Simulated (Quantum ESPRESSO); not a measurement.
## Phonon transport in GaP (F-43m) with pw.x and phono3py

How well does the lattice of GaP conduct heat, and how do the transport settings change the answer?

Main program and level: Quantum ESPRESSO 7.5; DFT LDA, scalar-relativistic, plane waves, GBRV ultrasoft pseudopotentials.

## Step 1: Set-up

Symmetry: F-43m, No. 216, cubic system. Conventional cell: a = 5.451 Å, b = 5.451 Å, c = 5.451 Å, α = 90.00°, β = 90.00°, γ = 90.00°. Nearest to Ga lie 4 P at 2.36 Å. Nearest to P lie 4 Ga at 2.36 Å. Farther neighbours are not listed.

## Step 2: Probe on a coarse mesh

Before spending time, one coarse run tells the gap and the pressure of the starting cell.

File probe.in:

```
&control
   calculation = 'scf'
   prefix = 'x'
   outdir = './tmp'
   pseudo_dir = './pseudo'
   tprnfor = .true.
   tstress = .true.
   verbosity = 'high'
/
&system
   ibrav = 0
   nat = 2
   ntyp = 2
   ecutwfc = 45.0
   ecutrho = 270.0
   occupations = 'smearing'
   smearing = 'gaussian'
   degauss = 0.01
/
&electrons
   conv_thr = 1.0d-07
   mixing_beta = 0.7
   electron_maxstep = 100
/
ATOMIC_SPECIES
 Ga     69.7230  Ga.upf
 P      30.9738  P.upf
CELL_PARAMETERS angstrom
     0.000000000    2.725250000    2.725250000
     2.725250000    0.000000000    2.725250000
     2.725250000    2.725250000    0.000000000
ATOMIC_POSITIONS crystal
 Ga     0.000000000   0.000000000   0.000000000
 P      0.250000000   0.250000000   0.250000000
K_POINTS automatic
 6 6 6 0 0 0
```

Started as:

```bash
$ OMP_NUM_THREADS=1 mpirun -n 8 pw.x -nk 8 -in probe.in > probe.out
```

Output:

```text
Program PWSCF v.7.5

     This program is part of the open-source Quantum ESPRESSO suite
     for quantum simulation of materials; please cite
         "P. Giannozzi et al., J. Phys.:Condens. Matter 21 395502 (2009);
         "P. Giannozzi et al., J. Phys.:Condens. Matter 29 465901 (2017);
         "P. Giannozzi et al., J. Chem. Phys. 152 154105 (2020);
     in publications or presentations arising from this work. More details at

     Message from routine setup:
     using ibrav=0 with symmetry is DISCOURAGED, use correct ibrav instead

     G-vector sticks info
     --------------------
     sticks:   dense  smooth     PW     G-vecs:    dense   smooth      PW
     Sum         979     661    199                20395    11113    1917

     Using Slab Decomposition

     bravais-lattice index     =            0
     lattice parameter (alat)  =       7.2832  a.u.
     unit-cell volume          =     273.1780 (a.u.)^3
     number of atoms/cell      =            2
     number of atomic types    =            2
     number of electrons       =        24.00
     number of Kohn-Sham states=           16
     kinetic-energy cutoff     =      45.0000  Ry
     charge density cutoff     =     270.0000  Ry
     scf convergence threshold =      1.0E-07
     mixing beta               =       0.7000
     number of iterations used =            8  plain     mixing
     Exchange-correlation=  SLA  PZ   NOGX NOGC
                           (   1   1   0   0   0   0   0)

     celldm(1)=   7.283166  celldm(2)=   0.000000  celldm(3)=   0.000000
     celldm(4)=   0.000000  celldm(5)=   0.000000  celldm(6)=   0.000000

     crystal axes: (cart. coord. in units of alat)
               a(1) = (   0.000000   0.707107   0.707107 )
               a(2) = (   0.707107   0.000000   0.707107 )
               a(3) = (   0.707107   0.707107   0.000000 )

     reciprocal axes: (cart. coord. in units 2 pi/alat)
               b(1) = ( -0.707107  0.707107  0.707107 )
               b(2) = (  0.707107 -0.707107  0.707107 )
               b(3) = (  0.707107  0.707107 -0.707107 )

     PseudoPot. # 1 for Ga read from file:
     ./pseudo/Ga.upf
     Pseudo is Ultrasoft + core correction, Zval = 19.0
     Using radial grid of  871 points,  6 beta functions with:
                l(1) =   0
                l(2) =   0
                l(3) =   1
                l(4) =   1
                l(5) =   2
                l(6) =   2
     Q(r) pseudized with  8 coefficients,  rinner =    1.250   1.250   1.250
                                                       1.250   1.250

     PseudoPot. # 2 for P  read from file:
     ./pseudo/P.upf
     Pseudo is Ultrasoft + core correction, Zval =  5.0
     Using radial grid of  903 points,  6 beta functions with:
                l(1) =   0
                l(2) =   0
                l(3) =   1
                l(4) =   1
                l(5) =   2
                l(6) =   2
     Q(r) pseudized with  8 coefficients,  rinner =    1.300   1.300   1.300
                                                       1.300   1.300

     atomic species   valence    mass     pseudopotential
     Ga               19.00    69.72300     Ga( 1.00)
     P                 5.00    30.97380     P ( 1.00)

     24 Sym. Ops. (no inversion) found

                                    s                        frac. trans.

      isym =  1     identity

 cryst.   s( 1) = (     1          0          0      )
                  (     0          1          0      )
                  (     0          0          1      )

 cart.    s( 1) = (  1.0000000 -0.0000000  0.0000000 )
                  ( -0.0000000  1.0000000  0.0000000 )
                  ( -0.0000000  0.0000000  1.0000000 )

      isym =  2     180 deg rotation - cart. axis [0,0,1]

 cryst.   s( 2) = (     0          1         -1      )
                  (     1          0         -1      )
                  (     0          0         -1      )

 cart.    s( 2) = ( -1.0000000  0.0000000  0.0000000 )
                  (  0.0000000 -1.0000000  0.0000000 )
                  (  0.0000000 -0.0000000  1.0000000 )

      isym =  3     180 deg rotation - cart. axis [0,1,0]

 cryst.   s( 3) = (     0         -1          1      )
                  (     0         -1          0      )
                  (     1         -1          0      )

 cart.    s( 3) = ( -1.0000000 -0.0000000 -0.0000000 )
                  (  0.0000000  1.0000000 -0.0000000 )
                  (  0.0000000  0.0000000 -1.0000000 )

      isym =  4     180 deg rotation - cart. axis [1,0,0]

 cryst.   s( 4) = (    -1          0          0      )
                  (    -1          0          1      )
                  (    -1          1          0      )

 cart.    s( 4) = (  1.0000000  0.0000000 -0.0000000 )
                  ( -0.0000000 -1.0000000 -0.0000000 )
                  ( -0.0000000 -0.0000000 -1.0000000 )

      isym =  5     120 deg rotation - cart. axis [-1,-1,-1]

 cryst.   s( 5) = (     0          0          1      )
[...]
cart.    s( 5) = (  0.0000000  1.0000000 -0.0000000 )
[...]
isym =  6     120 deg rotation - cart. axis [-1,1,1]

 cryst.   s( 6) = (     1         -1          0      )
[...]
cart.    s( 6) = ( -0.0000000 -1.0000000 -0.0000000 )
[...]
isym =  7     120 deg rotation - cart. axis [1,1,-1]

 cryst.   s( 7) = (    -1          1          0      )
[...]
cart.    s( 7) = ( -0.0000000  1.0000000  0.0000000 )
[...]
isym =  8     120 deg rotation - cart. axis [1,-1,1]

 cryst.   s( 8) = (     0          0         -1      )
[...]
cart.    s( 8) = (  0.0000000 -1.0000000  0.0000000 )
[...]
isym =  9     120 deg rotation - cart. axis [1,1,1]

 cryst.   s( 9) = (     0          1          0      )
[...]
cart.    s( 9) = ( -0.0000000  0.0000000  1.0000000 )
[...]
isym = 10     120 deg rotation - cart. axis [-1,1,-1]

 cryst.   s(10) = (    -1          0          1      )
[...]
cart.    s(10) = (  0.0000000 -0.0000000  1.0000000 )
[...]
isym = 11     120 deg rotation - cart. axis [1,-1,-1]

 cryst.   s(11) = (     1          0         -1      )
[...]
cart.    s(11) = (  0.0000000  0.0000000 -1.0000000 )
[...]
isym = 12     120 deg rotation - cart. axis [-1,-1,1]

 cryst.   s(12) = (     0         -1          0      )
[...]
-86.2171 -86.2171 -86.2170  -7.1527  -7.1227  -7.1227  -7.0301  -7.0301
    -4.6822   5.0431   7.1095   7.1095   9.7259  11.8225  11.8225  12.3632

     occupation numbers
     1.0000   1.0000   1.0000   1.0000   1.0000   1.0000   1.0000   1.0000
     1.0000   1.0000   1.0000   1.0000   0.0000   0.0000   0.0000   0.0000

          k = 0.2357 0.2357-0.2357 (  1399 PWs)   bands (ev):

   -86.2171 -86.2171 -86.2170  -7.1919  -7.1101  -7.1101  -7.0267  -7.0267
    -3.7264   2.2082   6.5688   6.5688   9.2076  12.2025  12.2025  14.8869

     occupation numbers
     1.0000   1.0000   1.0000   1.0000   1.0000   1.0000   1.0000   1.0000
     1.0000   1.0000   1.0000   1.0000   0.0000   0.0000   0.0000   0.0000

          k =-0.3536-0.3536 0.3536 (  1404 PWs)   bands (ev):

   -86.2173 -86.2170 -86.2170  -7.2099  -7.1057  -7.1057  -7.0229  -7.0229
    -2.9484   0.7662   6.3562   6.3562   8.9797  12.1081  12.1081  15.5274

     occupation numbers
     1.0000   1.0000   1.0000   1.0000   1.0000   1.0000   1.0000   1.0000
     1.0000   1.0000   1.0000   1.0000   0.0000   0.0000   0.0000   0.0000

          k = 0.2357 0.0000-0.0000 (  1383 PWs)   bands (ev):

[...]
occupation numbers
[...]
k = 0.3536 0.1179-0.1179 (  1384 PWs)   bands (ev):

[...]
occupation numbers
[...]
k =-0.2357-0.4714 0.4714 (  1398 PWs)   bands (ev):

[...]
occupation numbers
[...]
k =-0.1179-0.3536 0.3536 (  1398 PWs)   bands (ev):

[...]
occupation numbers
[...]
k = 0.0000-0.2357 0.2357 (  1380 PWs)   bands (ev):

[...]
occupation numbers
[...]
k = 0.4714 0.0000-0.0000 (  1379 PWs)   bands (ev):

[...]
occupation numbers
[...]
k =-0.1179-0.5893 0.5893 (  1386 PWs)   bands (ev):

[...]
occupation numbers
[...]
k =-0.0000-0.4714 0.4714 (  1386 PWs)   bands (ev):

[...]
occupation numbers
[...]
k =-0.7071 0.0000 0.0000 (  1362 PWs)   bands (ev):

[...]
occupation numbers
[...]
k =-0.2357-0.4714 0.7071 (  1392 PWs)   bands (ev):

[...]
occupation numbers
[...]
k =-0.1179-0.3536 0.5893 (  1400 PWs)   bands (ev):

   -86.2171 -86.2170 -86.2169  -7.2205  -7.0964  -7.0782  -7.0414  -7.0226
    -2.2704   0.9966   3.7427   4.9771  11.2785  11.9003  13.7106  15.1728

     occupation numbers
     1.0000   1.0000   1.0000   1.0000   1.0000   1.0000   1.0000   1.0000
     1.0000   1.0000   1.0000   1.0000   0.0000   0.0000   0.0000   0.0000

          k =-0.7071 0.2357 0.0000 (  1396 PWs)   bands (ev):

   -86.2171 -86.2169 -86.2169  -7.2314  -7.0850  -7.0702  -7.0513  -7.0170
    -1.9552   0.7756   4.0674   4.1740  10.8304  11.0074  14.8997  14.9256

     occupation numbers
     1.0000   1.0000   1.0000   1.0000   1.0000   1.0000   1.0000   1.0000
     1.0000   1.0000   1.0000   1.0000   0.0000   0.0000   0.0000   0.0000

     the Fermi energy is     8.2174 ev

!    total energy              =    -430.59308852 Ry
     estimated scf accuracy    <       0.00000008 Ry
     smearing contrib. (-TS)   =      -0.00000000 Ry
     internal energy E=F+TS    =    -430.59308852 Ry

     The total energy is F=E-TS. E is the sum of the following terms:
     one-electron contribution =    -396.64403575 Ry
     hartree contribution      =     206.35240791 Ry
     xc contribution           =     -53.68655706 Ry
     ewald contribution        =    -186.61490362 Ry

     convergence has been achieved in  10 iterations

     Forces acting on atoms (cartesian axes, Ry/au):

     atom    1 type  1   force =    -0.00000000    0.00000000    0.00000000
     atom    2 type  2   force =     0.00000000   -0.00000000   -0.00000000
     The non-local contrib.  to forces
     atom    1 type  1   force =     0.00000000    0.00000000    0.00000000
     atom    2 type  2   force =     0.00000000   -0.00000000    0.00000000
     The ionic contribution  to forces
     atom    1 type  1   force =     0.00000000    0.00000000    0.00000000
     atom    2 type  2   force =     0.00000000   -0.00000000    0.00000000
     The local contribution  to forces
     atom    1 type  1   force =     0.00000000    0.00000000    0.00000000
     atom    2 type  2   force =    -0.00000000   -0.00000000   -0.00000000
     The core correction contribution to forces
     atom    1 type  1   force =     0.00000000    0.00000000   -0.00000000
     atom    2 type  2   force =    -0.00000000    0.00000000   -0.00000000
     The Hubbard contrib.    to forces
     atom    1 type  1   force =     0.00000000    0.00000000    0.00000000
     atom    2 type  2   force =     0.00000000    0.00000000    0.00000000
     The SCF correction term to forces
     atom    1 type  1   force =    -0.00000000    0.00000000    0.00000000
     atom    2 type  2   force =     0.00000000   -0.00000000   -0.00000000

     Total force =     0.000000     Total SCF correction =     0.000000

     Computing stress (Cartesian axis) and pressure

          total   stress  (Ry/bohr**3)                   (kbar)     P=      -37.33
  -0.00025374   0.00000000  -0.00000000          -37.33        0.00       -0.00
   0.00000000  -0.00025374  -0.00000000            0.00      -37.33       -0.00
  -0.00000000   0.00000000  -0.00025374           -0.00        0.00      -37.33

     kinetic stress (kbar)  10010.93     -0.00     -0.00
                               -0.00  10010.93     -0.00
                               -0.00     -0.00  10010.93

     local   stress (kbar) -12224.22      0.00      0.00
                                0.00 -12224.22      0.00
                                0.00      0.00 -12224.22

     nonloc. stress (kbar)   6496.78      0.00      0.00
                               -0.00   6496.78     -0.00
                                0.00     -0.00   6496.78

     hartree stress (kbar)  37039.94     -0.00      0.00
                               -0.00  37039.94     -0.00
                                0.00     -0.00  37039.94

     exc-cor stress (kbar)  -2281.22      0.00      0.00
                                0.00  -2281.22      0.00
                                0.00      0.00  -2281.22

     corecor stress (kbar)  -5582.45     -0.00      0.00
                               -0.00  -5582.45     -0.00
                                0.00     -0.00  -5582.45

     ewald   stress (kbar) -33497.09      0.00     -0.00
                                0.00 -33497.09      0.00
                               -0.00      0.00 -33497.09

     hubbard stress (kbar)      0.00      0.00      0.00
                                0.00      0.00      0.00
                                0.00      0.00      0.00

     DFT-D   stress (kbar)      0.00      0.00      0.00
[...]
XDM     stress (kbar)      0.00      0.00      0.00
[...]
dft-nl  stress (kbar)      0.00      0.00      0.00
                                0.00      0.00      0.00
                                0.00      0.00      0.00

     TS-vdW  stress (kbar)      0.00      0.00      0.00
                                0.00      0.00      0.00
                                0.00      0.00      0.00

     MDB     stress (kbar)      0.00      0.00      0.00
                                0.00      0.00      0.00
                                0.00      0.00      0.00

     3D-RISM stress (kbar)      0.00      0.00      0.00
                                0.00      0.00      0.00
                                0.00      0.00      0.00

     Writing all to output data dir ./tmp/x.save/ :
     XML data file, charge density, pseudopotentials, collected wavefunctions

   JOB DONE.
```

Run time: 2.5 s. Hardware: 8 MPI ranks of Arm Neoverse V2, shared host; 15 s of CPU time.

This step gave:

| Item | Value |
| --- | --- |
| volume per atom | 20.24 Å³ |
| pressure | -3.733 GPa |
| gap on the k-mesh | 1.492 eV |

The start is under -3.7 GPa at this level and looks like an insulator or semiconductor on this mesh.

(Part 1 of 2 ends here.)

[Logs are printed without paths, hosts, clocks, repeated set-up lines and the standing remarks that a program may print on its own settings, such as how far it seeks lower states.]

[Hosts, paths, dates, database ids (printed as entryN), source tags and the programs' standing remarks are cut or masked in the printed files.]

[A step with changed settings may run another functional than the one named; its input shows which.]

[Of the runs on displaced cells, only some may be shown.]
